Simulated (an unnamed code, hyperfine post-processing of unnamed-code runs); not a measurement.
# 7Li NMR of paramagnetic LiTiFeO4, part 2 of 2

Wanted: contact shifts and dipolar anisotropies of 7Li, 17O and 47Ti in paramagnetic LiTiFeO4 at 320 K.

DFT, PBEsol+U, plane-wave PAW, default files, collinear spin, scalar-relativistic.

So far. Step 2 (All moments parallel): Spin density in the ac plane at fractional y = 0.015, with atoms of Fe and O within 0.2 Å of it.

## 3. Spin flips

Above the ordering point the moments are not free: their couplings set the Weiss constant, which scales every shift. Reversing one ion measures these couplings, and shows at once how much of each shift that ion sends.

Input file input.yaml:

```yaml
crystal:
  lattice:
    - [7.90587824, 0.0, 0.0]
    - [-0.00154276, 3.99059173, 0.0]
    - [-1.96970056, -1.99111148, 4.66820179]
  atoms:
    - { symbol: Fe, position: [0.4866084561, 0.0149486329, 0.0268170839], spin: -3.9 }
    - { symbol: Fe, position: [0.9866084561, 0.0149486329, 0.0268170839], spin: 3.9 }
    - { symbol: Ti, position: [0.3813117288, 0.241312319, 0.5345197427] }
    - { symbol: Ti, position: [0.8813117288, 0.241312319, 0.5345197427] }
    - { symbol: O, position: [0.0956996459, 0.2375715358, 0.4707922845] }
    - { symbol: O, position: [0.5956996459, 0.2375715358, 0.4707922845] }
    - { symbol: O, position: [0.2573596046, 0.0588764521, 0.1125177516] }
    - { symbol: O, position: [0.7573596046, 0.0588764521, 0.1125177516] }
    - { symbol: O, position: [0.3789488645, 0.8023340502, 0.5846499649] }
    - { symbol: O, position: [0.8789488645, 0.8023340502, 0.5846499649] }
    - { symbol: O, position: [0.4685320929, 0.4813745713, 0.9532790128] }
    - { symbol: O, position: [0.9685320929, 0.4813745713, 0.9532790128] }
    - { symbol: Li, position: [0.2470156072, 0.5326304388, 0.0674241596] }
    - { symbol: Li, position: [0.7470156072, 0.5326304388, 0.0674241596] }
magnetization:
  spin_polarized: true
kpoints:
  mp_grid: { grid: [4, 7, 5] }
scf:
  lower_state_search: "off"
  occupations: { method: fermi_dirac, width: 0.02 }
hamiltonian:
  xc: pbesol
  hubbard: [{ species: Fe, l: d, u_eff: 4 }]
output:
  efg:
    contact_densities: true
    quadrupole_moments_barn: { Ti: 0.302, O: -0.02558, Li: -0.0401 }
  forces: false
```

Launch:

```bash
$ dft run input.yaml --threads 4 --pin off --max-ram 8192MiB --backend cpu --events-out ev --progress --plain --runs-dir out
```

The log of the run:

```text
[a pick of lines, long numbers rounded; other set-up, energy and force rows are left out]
[...]
atom   1  Fe V_zz =    +1.167731   η = 0.4978   by run symmetry: allowed
[...]
atom   2  Fe V_zz =    +1.167731   η = 0.4978   by run symmetry: allowed
[...]
atom   3  Ti V_zz =    -2.701003   η = 0.0918   by run symmetry: allowed   C_q = -19.7236 MHz
[...]
atom   4  Ti V_zz =    -2.701003   η = 0.0918   by run symmetry: allowed   C_q = -19.7236 MHz
[...]
atom   5  O  V_zz =    -3.569017   η = 0.6187   by run symmetry: allowed   C_q = +2.2075 MHz
[...]
atom   6  O  V_zz =    -3.569017   η = 0.6187   by run symmetry: allowed   C_q = +2.2075 MHz
[...]
atom   7  O  V_zz =    +4.250186   η = 0.0599   by run symmetry: allowed   C_q = -2.6288 MHz
[...]
atom   8  O  V_zz =    +4.250186   η = 0.0599   by run symmetry: allowed   C_q = -2.6288 MHz
[...]
atom   9  O  V_zz =    -3.952374   η = 0.4751   by run symmetry: allowed   C_q = +2.4446 MHz
[...]
atom  10  O  V_zz =    -3.952374   η = 0.4751   by run symmetry: allowed   C_q = +2.4446 MHz
[...]
atom  11  O  V_zz =    +3.332034   η = 0.0723   by run symmetry: allowed   C_q = -2.0609 MHz
[...]
atom  12  O  V_zz =    +3.332034   η = 0.0723   by run symmetry: allowed   C_q = -2.0609 MHz
[...]
atom  13  Li V_zz =    +0.166333   η = 0.2814   by run symmetry: allowed   C_q = -0.1613 MHz
[...]
atom  14  Li V_zz =    +0.166333   η = 0.2814   by run symmetry: allowed   C_q = -0.1613 MHz
[...]
Occupation matrices written to <dir>
```

The job ended after 41 s (4 threads of Arm Neoverse V1, shared host; peak memory 1.4 GiB).

The parallel state has -18745.0853 eV at zero smearing. Each flip reverses one ion with all its periodic images. It gives an energy and, by half the change of the contact field, the share of that set of ions in each shift at 320 K (ppm; atoms of one site can get unlike shares):

| atom reversed | energy (eV) | change (meV) | Li | O(1) | O(2) | O(3) | O(4) | Ti |
| --- | --- | --- | --- | --- | --- | --- | --- | --- |
| Fe1 | -18745.3108 | -225.5 | 269 / 373 | 880 / 17700 | 22600 / 23200 | 205 / 18600 | 1160 / 45000 | 1530 / 6170 |

In mean-field theory Θ = ΔE (S + 1) / (6 S k_B): Θ = -610 K. Couplings between an ion and its own images are missing, and in this cell images lie no farther than 1.2 times the shortest distance between magnetic ions, so couplings that may matter are lost and this Θ is not relied on. Θ = 0 is used for the shifts.

## 4. The ladder of functionals

Spin transfer to the ligands hangs on how far the functional delocalises the open shell, so other levels show how much the fields depend on it.

Contact fields (T) with all moments parallel; times on 4 threads of Arm Neoverse V1, shared host.

| level | moment (μB) | time | Li | O(1) | O(2) | O(3) | O(4) | Ti |
| --- | --- | --- | --- | --- | --- | --- | --- | --- |
| PBEsol +U Fe 4 eV | 10.00 | 1.7 min | 0.131 | 3.80 | 9.36 | 3.83 | 9.42 | 1.57 |
| LDA +U Fe 3 eV | 10.00 | 76 s | 0.150 | 3.77 | 9.21 | 3.80 | 9.29 | 1.68 |
| PBEsol (gap closed) | 9.28 | 83 s | 0.197 | 4.10 | 9.90 | 4.18 | 9.96 | 2.01 |

## 5. Shifts at temperature

The shift is δ = B · g μB (S + 1) / (3 k_B (T − Θ)) with g = 2; at 320 K and Θ = 0 K one tesla gives 4898 ppm. The anisotropy is a sum over point dipoles on the Fe ions, scaled alike; on atoms bound to Fe, spin in their own p shell adds an anisotropy that this leaves out.

| site | nucleus | δ_iso (ppm) | with the calculated Θ | reduced anisotropy (ppm) | asymmetry |
| --- | --- | --- | --- | --- | --- |
| Li | 7Li | 642 | 221 | -3240 | 0.03 |
| O(1) | 17O | 18600 | 6400 | 5200 | 0.00 |
| O(2) | 17O | 45800 | 15800 | 9790 | 0.01 |
| O(3) | 17O | 18800 | 6450 | 5260 | 0.00 |
| O(4) | 17O | 46100 | 15900 | 9840 | 0.03 |
| Ti | 47Ti | 7700 | 2650 | 1930 | 0.08 |

The reduced anisotropy is δ_zz − δ_iso, with zz the principal value farthest from δ_iso. The Weiss constant adds its own doubt: exchange couplings from semilocal functionals with a U can miss even their sign, and a Θ lower by 100 K would lower every shift by 24 %.

7Li MAS at 7.05 T (116.7 MHz), 40 kHz, 320 K; contact and dipolar shift alone, no orbital or quadrupolar part; lines under 1.5 % of the strongest are left out. NMR lines, with heights relative to the strongest:

| position (ppm) | label | intensity |
| --- | --- | --- |
| -3129.4 | Li -11 | 1.5 |
| -2786.5 | Li -10 | 4.3 |
| -2443.6 | Li -9 | 10 |
| -2100.8 | Li -8 | 20 |
| -1757.9 | Li -7 | 28 |
| -1415.0 | Li -6 | 33 |
| -1072.2 | Li -5 | 20 |
| -729.3 | Li -4 | 31 |
| -386.5 | Li -3 | 21 |
| -43.6 | Li -2 | 40 |
| 299.3 | Li -1 | 38 |
| 642.1 | Li centre | 28 |
| 985.0 | Li +1 | 28 |
| 1327.8 | Li +2 | 63 |
| 1670.7 | Li +3 | 97 |
| 2013.6 | Li +4 | 100 |
| 2356.4 | Li +5 | 38 |
| 2699.3 | Li +6 | 9.0 |
| 3042.1 | Li +7 | 2.5 |

## 6. Summary of results

```
spin of Fe                                   : 2.50
Weiss constant, mean field (rough, not used) : -610 K
7Li contact shift at 320 K, Θ = 0 K          : 642 ppm
17O contact shift at 320 K, Θ = 0 K          : 18600, 45800, 18800, 46100 ppm
47Ti contact shift at 320 K, Θ = 0 K         : 7700 ppm
```

In words: At 320 K the Fe moments shift 7Li on Li by 642 ppm, 17O on O(1) by 18600 ppm, 17O on O(2) by 45800 ppm, 17O on O(3) by 18800 ppm, 17O on O(4) by 46100 ppm and 47Ti on Ti by 7700 ppm, scaled with a pure Curie law. No measured Weiss constant is at hand, and the one from single flips is too rough to scale with, so the shifts are given for a pure Curie law; the couplings found are strong, so their size is uncertain by a factor of two or more. The flip reverses only 2 of the 4 nearest couplings; if all are alike and farther ones are small, Θ would be near -1221 K, and at 320 K every shift would be 0.21 times the value at Θ = 0. The calculated Θ of -610 K would multiply them by 0.34. Over the levels shown that keep the moment and carry no mark, the field at Li runs from 0.131 T (PBEsol +U Fe 4 eV) to 0.150 T (LDA +U Fe 3 eV). Some levels end with another total moment, so their fields belong to another state. 2 further runs of this session (trial settings, or flips that did not finish) are not shown. All this holds only well above the ordering temperature and the strongest exchange, neither of which is computed. The orbital (chemical) shift and the pseudocontact shift from g anisotropy are not included. Couplings this strong may order the moments above this temperature, where no paramagnetic shift is seen. For anions bound to the magnetic ion the point-dipole anisotropy lacks the spin in their own p orbitals, and their lines are broad and relax fast. On O(1), O(2), O(3) and O(4) total and valence fields differ by over a quarter of the total (by up to 0.43 times the total); that core part hangs on the functional and on the program's treatment of the cores, and where it exceeds the total neither size nor sign of the shift is settled. The dipole sum is for a spherical crystallite; bulk susceptibility, which broadens real lines, and quadrupolar couplings are left out.

[Logs are printed without paths, hosts, clocks, repeated set-up lines and the standing remarks that a program may print on its own settings, such as how far it seeks lower states.]

[Hosts, paths, dates, database ids (printed as entryN), source tags and the programs' standing remarks are cut or masked in the printed files.]
